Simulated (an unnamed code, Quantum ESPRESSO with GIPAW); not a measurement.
# From a shielding tensor to span, skew and asymmetry: 31P in ZnP2O6

A GIPAW calculation (PBEsol, plane-wave PAW, Quantum ESPRESSO with GIPAW in a patched development version; no macroscopic shape term) gives this shielding tensor, in ppm and Cartesian axes, for one P site of ZnP2O6 (atom 3; PO4, Q2; site symmetry 1):

```
    331.65      -81.82       45.96
    -54.21      365.58      -30.29
     52.34      -23.67      227.95
```

The cell is the C2/c form of a database entry, atoms relaxed, static and at 0 K.

Reference lines, from the same functional and files: 31P: δ = (270.4 − σ) / 1.153, zero at H3PO4 85%, fitted to 9 measured values, from AlPO4, BPO4, CaP2H6O9, CsH2PO4, GaPO4, Li3PO4, Na2PHO4 and NH4H2PO4, with a scatter of 1.1 ppm r.m.s., on σ without the shape term. Kinds of site that fitted badly were split off after the misses were seen, so the scatter is that of the points kept.

**Task.** Find the isotropic shielding, the principal values, span and skew, and the reduced anisotropy and asymmetry, and turn them into shifts.

1. The isotropic value is a third of the trace: (331.65 + 365.58 + 227.95) / 3 = 308.4 ppm.

2. Line positions depend to first order on the symmetric part alone, (σ + σᵀ)/2. The antisymmetric part, at most 13.8 ppm here, drops out. Less the isotropic value, the symmetric part is

```
     23.26      -68.02       49.15
    -68.02       57.19      -26.98
     49.15      -26.98      -80.44
```

3. For this traceless matrix D, let p = tr(D²)/6 = 4304 and q = det(D)/2 = 145228. With φ = arccos(q / p^(3/2)) / 3 = 19.68°, the eigenvalues are 2√p cos(φ + 120°·m): 123.5, -23.5 and -100.0. So σ11 = 208.4, σ22 = 284.9 and σ33 = 431.9 ppm.

4. Span Ω = σ33 − σ11 = 223.6 ppm. Skew κ = 3(σ_iso − σ22)/Ω = 0.32.

5. In the Haeberlen order, zz is the value farthest from σ_iso (431.9), yy the nearest (284.9). The reduced anisotropy is σ_zz − σ_iso = 123.5 ppm and η = (σ_yy − σ_xx)/(σ_zz − σ_iso) = 0.62.

6. On the shift scale δ = (270.4 − σ) / 1.153: δ_iso = -32.9 ppm, δ11 = 53.8, δ22 = -12.5, δ33 = -140.0 ppm. From the shielding alone, a static powder pattern of a rigid site has its edges at δ11 and δ33 and its peak at δ22. The line's scatter, 1.1 ppm, is the least error to expect on δ_iso. The slope was fitted to isotropic values, so its use on principal values is an assumption.

Wall times in the study that this comes from, which may hold more runs than are used here (PBEsol, ZnP2O6, 18 atoms, k-mesh 3×3×4, cutoff 55 Ry), all on 8 MPI ranks of Arm Neoverse V2, shared host:

| program | run | wall time |
| --- | --- | --- |
| Quantum ESPRESSO's pw.x | SCF | 2.1 min |
| Quantum ESPRESSO's gipaw.x | NMR shieldings | 16 min |

Each time is that of one step. Some steps read the files of earlier runs, which need not all be listed here.

[Banner, clock, file and message-heading lines were taken out of the pw.x and gipaw.x logs.]

[Logs are printed without paths, hosts, clocks, repeated set-up lines and the standing remarks that a program may print on its own settings, such as how far it seeks lower states.]

[Hosts, paths, dates, database ids (printed as entryN), source tags and the programs' standing remarks are cut or masked in the printed files.]

[This study's Quantum ESPRESSO runs used a patched development version (8.0dev).]
